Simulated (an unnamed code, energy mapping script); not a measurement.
**NiI2: exchange couplings from total energies**

How strongly do the moments of NiI2 couple under PBE+U (6 eV)? The plan is to run several orders and fit a Heisenberg model.

Program: the unnamed code. Level of theory: PBE with U = 6 eV on Ni d, ortho-atomic projectors; plane waves, U on orthogonalised atomic orbitals unless named otherwise, collinear spin, no spin–orbit coupling. Results are calculated unless marked as measured.

Report form: the programs' logs are mostly left out.

The database entry behind the starting cell differs from later determinations by our own check (an axis about 0.9 % short against later determinations), so it need not match the best structure at ambient conditions.

### Step 1. Set-up

It takes space group R-3m (No. 166, trigonal). Conventional cell: a = 3.892 Å, b = 3.892 Å, c = 19.634 Å, α = 90.00°, β = 90.00°, γ = 120.00°. Nearest to Ni lie 6 I at 2.78 Å. Nearest to I lie 3 Ni at 2.78 Å. Farther neighbours and most contacts between anions are not listed.

The U corrects the self-interaction that lets semilocal functionals spread d and f electrons too far. Its value here is typed, not computed.

### Step 2. Probe run

One run in the crystal's own cell, under PBE with U = 5.7 eV on Ni d, ortho-atomic projectors, shows which elements keep a moment. Transition or f elements with 0.3 μB or more enter the spin model; moments induced on other atoms do not.

File input.yaml:

```yaml
crystal:
  lattice:
    - [1.946, 1.123523624, 6.544666667]
    - [-1.946, 1.123523624, 6.544666667]
    - [0.0, -2.247047248, 6.544666667]
  atoms:
    - { symbol: Ni, position: [0.0, 0.0, 0.0], spin: 2.0 }
    - { symbol: I, position: [0.25, 0.25, 0.25] }
    - { symbol: I, position: [0.75, 0.75, 0.75] }
magnetization:
  spin_polarized: true
kpoints:
  mp_grid: { grid: [8, 8, 8] }
hamiltonian:
  xc: pbe
  hubbard:
    sites: [{ species: Ni, l: d, u_eff: 5.7 }]
    projectors: ortho-atomic
scf:
  occupations: { method: fermi_dirac, width: 0.05 }
output:
  eigenvalues: true
```

The run is started by

```console
$ dft run input.yaml --threads 4 --pin off --max-ram 8192MiB --backend cpu --events-out ev --progress --plain --runs-dir out
```

Wall time 27 s (4 threads of Arm Neoverse V2, shared host); peak memory 1.4 GiB.

Spin moment in the sphere by atom:

```
atom  spin moment in the sphere (μB)
 Ni1                            1.51
  I2                            0.16
  I3                            0.16
```

The run ends ferromagnetic; Ni carries the moments.

### Step 3. A run to fix the orbital filling

A corrected shell can settle in several orbital fillings. One parallel run, with an occupation width a fifth wider than the orders use, therefore is to supply the occupation matrices. All orders start from them.

input.yaml, the sections that differ from step 2:

```yaml
kpoints:
  mp_grid: { grid: [5, 5, 5] }
hamiltonian:
  xc: pbe
  hubbard:
    sites: [{ species: Ni, l: d, u_eff: 6.0 }]
    projectors: ortho-atomic
scf:
  occupations: { method: fermi_dirac, width: 0.06 }
# crystal, magnetization, output: as in step 2
```

Elapsed: 7.4 s, on 4 threads; peak memory 0.69 GiB; 28 s of CPU time.

This step gave:

| Item | Value |
| --- | --- |
| final state | ferromagnetic |
| electrons in the corrected shells | 8.496 e |
| largest moment | 1.528 μB |

### Step 4. Parallel start in cell A (6 atoms)

The parallel order is the zero of energy for this cell and mesh.

File input.yaml:

```yaml
crystal:
  lattice:
    - [-1.946, 3.370570872, 0.0]
    - [-5.838, -3.370570872, 0.0]
    - [1.946, 1.123523624, 6.544666667]
  atoms:
    - { symbol: Ni, position: [0.5, 0.5, 0.0], spin: 2.0 }
    - { symbol: Ni, position: [0.0, 0.0, 0.0], spin: 2.0 }
    - { symbol: I, position: [0.5, 0.75, 0.75] }
    - { symbol: I, position: [0.0, 0.25, 0.75] }
    - { symbol: I, position: [0.5, 0.25, 0.25] }
    - { symbol: I, position: [0.0, 0.75, 0.25] }
magnetization:
  spin_polarized: true
kpoints:
  mp_grid: { grid: [5, 3, 3] }
hamiltonian:
  xc: pbe
  hubbard:
    sites:
      - { species: Ni, l: d, u_eff: 6.0 }
      - { site: 0, l: d, u_eff: 6.0, starting_ns: [{ spin: up, occupation_matrix: ni1_major }, { spin: down, occupation_matrix: ni1_minor }] }
      - { site: 1, l: d, u_eff: 6.0, starting_ns: [{ spin: up, occupation_matrix: ni1_major }, { spin: down, occupation_matrix: ni1_minor }] }
    projectors: ortho-atomic
    occupation_matrices:
      ni1_major:
        matrix:
          - [0.997, 0.0, 0.0, 0.0, 0.0]
          - [0.0, 0.998, 0.0, 0.0, 0.0]
          - [0.0, 0.0, 0.998, 0.0, 0.0]
          - [0.0, 0.0, 0.0, 0.997, 0.0]
          - [0.0, 0.0, 0.0, 0.0, 0.997]
      ni1_minor:
        matrix:
          - [0.995, 0.0, 0.0, 0.0, 0.0]
          - [0.0, 0.493, 0.0, 0.0, 0.34]
          - [0.0, 0.0, 0.493, 0.34, 0.0]
          - [0.0, 0.0, 0.34, 0.764, 0.0]
          - [0.0, 0.34, 0.0, 0.0, 0.764]
scf:
  occupations: { method: fermi_dirac, width: 0.05 }
output:
  eigenvalues: true
  write_density: true
  write_potential: true
  elf: true
  volumetric_format: npy
```

Elapsed: 9.1 s, on 4 threads; peak memory 0.77 GiB; 35 s of CPU time.

Spin moment in the sphere by atom:

```
atom  spin moment in the sphere (μB)
 Ni1                            1.53
 Ni2                            1.53
  I3                            0.15
  I4                            0.15
  I5                            0.15
  I6                            0.15
```

The run ends ferromagnetic.

Spin density in the bc plane at fractional x = 0.000, with atoms of Ni and I within 0.2 Å of it.

Values in e/Å³, 10 rows by 16 columns, each cell a mean:
```
1.5 0.4 0.0 0.0 0.0 0.0 0.0 0.0 0.0 0.0 0.0 0.0 0.0 0.0 0.0 0.9
0.0 0.0 0.0 0.0 0.0 0.0 0.0 0.0 0.0 0.0 0.0 0.0 0.0 0.0 0.0 0.0
0.0 0.0 0.0 0.0 0.0 0.0 0.0 0.0 0.0 0.0 0.0 0.0 0.0 0.0 0.0 0.0
0.0 0.0 0.0 0.0 0.0 0.0 0.0 0.0 0.0 0.0 0.0 0.0 0.0 0.0 0.0 0.0
0.0 0.0 0.0 0.0 0.0 0.0 0.0 0.0 0.0 0.0 0.0 0.0 0.0 0.0 0.0 0.0
0.0 0.0 0.0 0.0 0.0 0.0 0.0 0.0 0.0 0.0 0.0 0.0 0.0 0.0 0.0 0.0
0.0 0.0 0.0 0.0 0.0 0.0 0.0 0.0 0.0 0.0 0.0 0.0 0.0 0.0 0.0 0.0
0.0 0.0 0.0 0.0 0.0 0.0 0.0 0.0 0.0 0.0 0.0 0.0 0.0 0.0 0.0 0.0
0.0 0.0 0.0 0.0 0.0 0.0 0.0 0.0 0.0 0.0 0.0 0.0 0.0 0.0 0.0 0.1
2.8 0.4 0.0 0.0 0.0 0.0 0.0 0.0 0.0 0.0 0.0 0.0 0.0 0.0 0.1 1.6
```
Columns run along b (6.7 Å), rows up along c (6.9 Å). Atoms in or near the plane, at fractional coordinates: Ni at (0.00, 0.00), I at (0.25, 0.75), I at (0.75, 0.25).

ELF in the bc plane at fractional x = 0.000, with atoms of Ni and I within 0.2 Å of it. It is the smooth field of the valence electrons, not physical close to the nuclei.

Ten even steps from '0' (0.01) to '9' (0.76), each cell a mean:
```
6313677642101111246
3137877874100011234
1388766786100011122
3797434786100011111
5985344885000011101
6985347883000000001
7988789961000000001
5999999620000000000
1589974200000001110
0134310000001367752
1000000000026999996
3000000000169988998
4000000000489755789
3000100001787443688
2111110002886344797
1211100003887547883
3321100002787778831
5532100001478887313
8631122211234542136
```
Columns run along b (6.7 Å), rows up along c (6.9 Å). Atoms in or near the plane, at fractional coordinates: Ni at (0.00, 0.00), I at (0.25, 0.75), I at (0.75, 0.25).

### Step 5. Compensated +− start in cell A (6 atoms)

This order reverses 4 of the 6 neighbours at 3.89 Å, counted for an average magnetic atom.

Edit input.yaml of step 4 so:

```diff
@@ -7,3 +7,3 @@
     - { symbol: Ni, position: [0.5, 0.5, 0.0], spin: 2.0 }
-    - { symbol: Ni, position: [0.0, 0.0, 0.0], spin: 2.0 }
+    - { symbol: Ni, position: [0.0, 0.0, 0.0], spin: -2.0 }
     - { symbol: I, position: [0.5, 0.75, 0.75] }
@@ -22,3 +22,3 @@
       - { site: 0, l: d, u_eff: 6.0, starting_ns: [{ spin: up, occupation_matrix: ni1_major }, { spin: down, occupation_matrix: ni1_minor }] }
-      - { site: 1, l: d, u_eff: 6.0, starting_ns: [{ spin: up, occupation_matrix: ni1_major }, { spin: down, occupation_matrix: ni1_minor }] }
+      - { site: 1, l: d, u_eff: 6.0, starting_ns: [{ spin: up, occupation_matrix: ni1_minor }, { spin: down, occupation_matrix: ni1_major }] }
     projectors: ortho-atomic
```

Run time: 9.7 s. Hardware: 4 threads; peak memory 0.79 GiB.

Spin moment in the sphere by atom:

```
atom  spin moment in the sphere (μB)
 Ni1                            1.53
 Ni2                           -1.53
  I3                           -0.05
  I4                            0.05
  I5                           -0.05
  I6                            0.05
```

The run ends antiferromagnetic, 7.21 meV a magnetic atom above the parallel order of its cell.

Spin density in the bc plane at fractional x = 0.000, with atoms of Ni and I within 0.2 Å of it.

Values in e/Å³, 10 rows by 16 columns, each cell a mean:
```
-1.5 -0.4  0.0  0.0  0.0  0.0  0.0  0.0  0.0  0.0  0.0  0.0  0.0  0.0  0.0 -0.9
 0.0  0.0  0.0  0.0  0.0  0.0  0.0  0.0  0.0  0.0  0.0  0.0  0.0  0.0  0.0  0.0
 0.0  0.0  0.0  0.0  0.0  0.0  0.0  0.0  0.0  0.0  0.0  0.0  0.0  0.0  0.0  0.0
 0.0  0.0  0.0  0.0  0.0  0.0  0.0  0.0  0.0  0.0  0.0  0.0  0.0  0.0  0.0  0.0
 0.0  0.0  0.0  0.0  0.0  0.0  0.0  0.0  0.0  0.0  0.0  0.0  0.0  0.0  0.0  0.0
 0.0  0.0  0.0  0.0  0.0  0.0  0.0  0.0  0.0  0.0  0.0  0.0  0.0  0.0  0.0  0.0
 0.0  0.0  0.0  0.0  0.0  0.0  0.0  0.0  0.0  0.0  0.0  0.0  0.0  0.0  0.0  0.0
 0.0  0.0  0.0  0.0  0.0  0.0  0.0  0.0  0.0  0.0  0.0  0.0  0.0  0.0  0.0  0.0
 0.0  0.0  0.0  0.0  0.0  0.0  0.0  0.0  0.0  0.0  0.0  0.0  0.0  0.0  0.0 -0.1
-2.8 -0.4  0.0  0.0  0.0  0.0  0.0  0.0  0.0  0.0  0.0  0.0  0.0  0.0 -0.1 -1.6
```
Columns run along b (6.7 Å), rows up along c (6.9 Å). Atoms in or near the plane, at fractional coordinates: Ni at (0.00, 0.00), I at (0.25, 0.75), I at (0.75, 0.25).

ELF in the bc plane at fractional x = 0.000, with atoms of Ni and I within 0.2 Å of it. It is the smooth field of the valence electrons, not physical close to the nuclei.

Values, 10 rows by 16 columns, each cell a mean:
```
0.37 0.17 0.29 0.52 0.58 0.58 0.57 0.40 0.14 0.06 0.06 0.07 0.11 0.16 0.28 0.43
0.20 0.49 0.67 0.52 0.38 0.47 0.61 0.63 0.25 0.03 0.03 0.06 0.11 0.13 0.15 0.18
0.47 0.69 0.54 0.28 0.32 0.44 0.65 0.59 0.14 0.03 0.04 0.07 0.09 0.08 0.07 0.11
0.54 0.72 0.66 0.58 0.62 0.71 0.65 0.27 0.03 0.02 0.03 0.04 0.04 0.03 0.02 0.10
0.18 0.48 0.65 0.65 0.55 0.37 0.14 0.02 0.01 0.01 0.03 0.08 0.15 0.21 0.16 0.08
0.13 0.05 0.08 0.07 0.04 0.02 0.02 0.01 0.02 0.15 0.44 0.64 0.71 0.73 0.70 0.48
0.28 0.04 0.03 0.05 0.05 0.04 0.03 0.02 0.18 0.60 0.70 0.57 0.44 0.53 0.67 0.70
0.19 0.10 0.10 0.11 0.08 0.05 0.03 0.06 0.44 0.66 0.53 0.27 0.30 0.43 0.67 0.59
0.22 0.21 0.15 0.13 0.08 0.03 0.02 0.10 0.46 0.65 0.58 0.50 0.56 0.65 0.50 0.20
0.56 0.38 0.21 0.14 0.13 0.14 0.12 0.10 0.19 0.39 0.49 0.49 0.43 0.27 0.18 0.36
```
Columns run along b (6.7 Å), rows up along c (6.9 Å). Atoms in or near the plane, at fractional coordinates: Ni at (0.00, 0.00), I at (0.25, 0.75), I at (0.75, 0.25).

### Step 6. The fit

Each energy difference is a sum of couplings weighted by the pairs that the order reverses. A few near shells are fitted to the differences by least squares. Energies are those extrapolated to zero occupation width, not the free energies F.

Energies from the parallel order of the same cell:

```
         order  atoms  energy (meV a magnetic atom)  moments (μB)  moments kept as typed  opposed neighbours at 3.89 Å
      parallel      6                          0.00          1.53                    yes                             0
compensated +−      6                          7.21          1.53                    yes                             4
```

Couplings from the energies, with E = −Σ J e·e over ordered pairs:

```
 pair  distance (Å)  neighbours  J (meV)
Ni–Ni          3.89           6    0.901
```

These orders cannot tell some unfitted shells from fitted ones: the value at 3.89 Å holds J(3.89) + J(6.74); other unfitted shells add to the values wholly or in part. No temperature is drawn.

Limits of this fit: one energy difference fixes this value, which holds the part of every shell that the order reverses.

### Step 7. Summary of results

| Item | Value |
| --- | --- |
| lowest order tried | parallel |
| largest fitted value (a combination of shells), Ni–Ni at 3.89 Å | 0.901 meV |

What this shows: Of the orders tried, NiI2 prefers parallel moments under PBE+U (6 eV). How the layers stack magnetically is not fixed by these couplings. Orders that were not tried, spirals among them, may lie lower. The largest fitted value is 0.90 meV, at 3.89 Å. It is a combination of shells that these orders cannot split, so neither its size nor its sign can be laid on that pair alone. The orders also reverse pairs at 6.74 and 6.92 Å, which are not fitted, so the fitted values hold their part too. No fitted order reverses the pairs at 7.78 and 7.94 Å, so their coupling is unknown and is set to zero in the model. 1 energy difference fixes 1 coupling with none to spare, so the fit tests nothing. In the fitted orders moments change by up to 0.28 % against the parallel run of the same cell, so their size stays put. With a near shell that the orders cannot separate, no temperature is given.

[Logs and program files are shortened in this print: banners, set-up blocks, solver, clock and traceback lines can be left out without a mark of their own.]

[Logs are printed without paths, hosts, clocks, repeated set-up lines and the standing remarks that a program may print on its own settings, such as how far it seeks lower states.]

[Hosts, paths, dates, database ids (printed as entryN), source tags and the programs' standing remarks are cut or masked in the printed files.]

[Where a cell is said to come from a database of computed structures, the database is the Materials Project.]
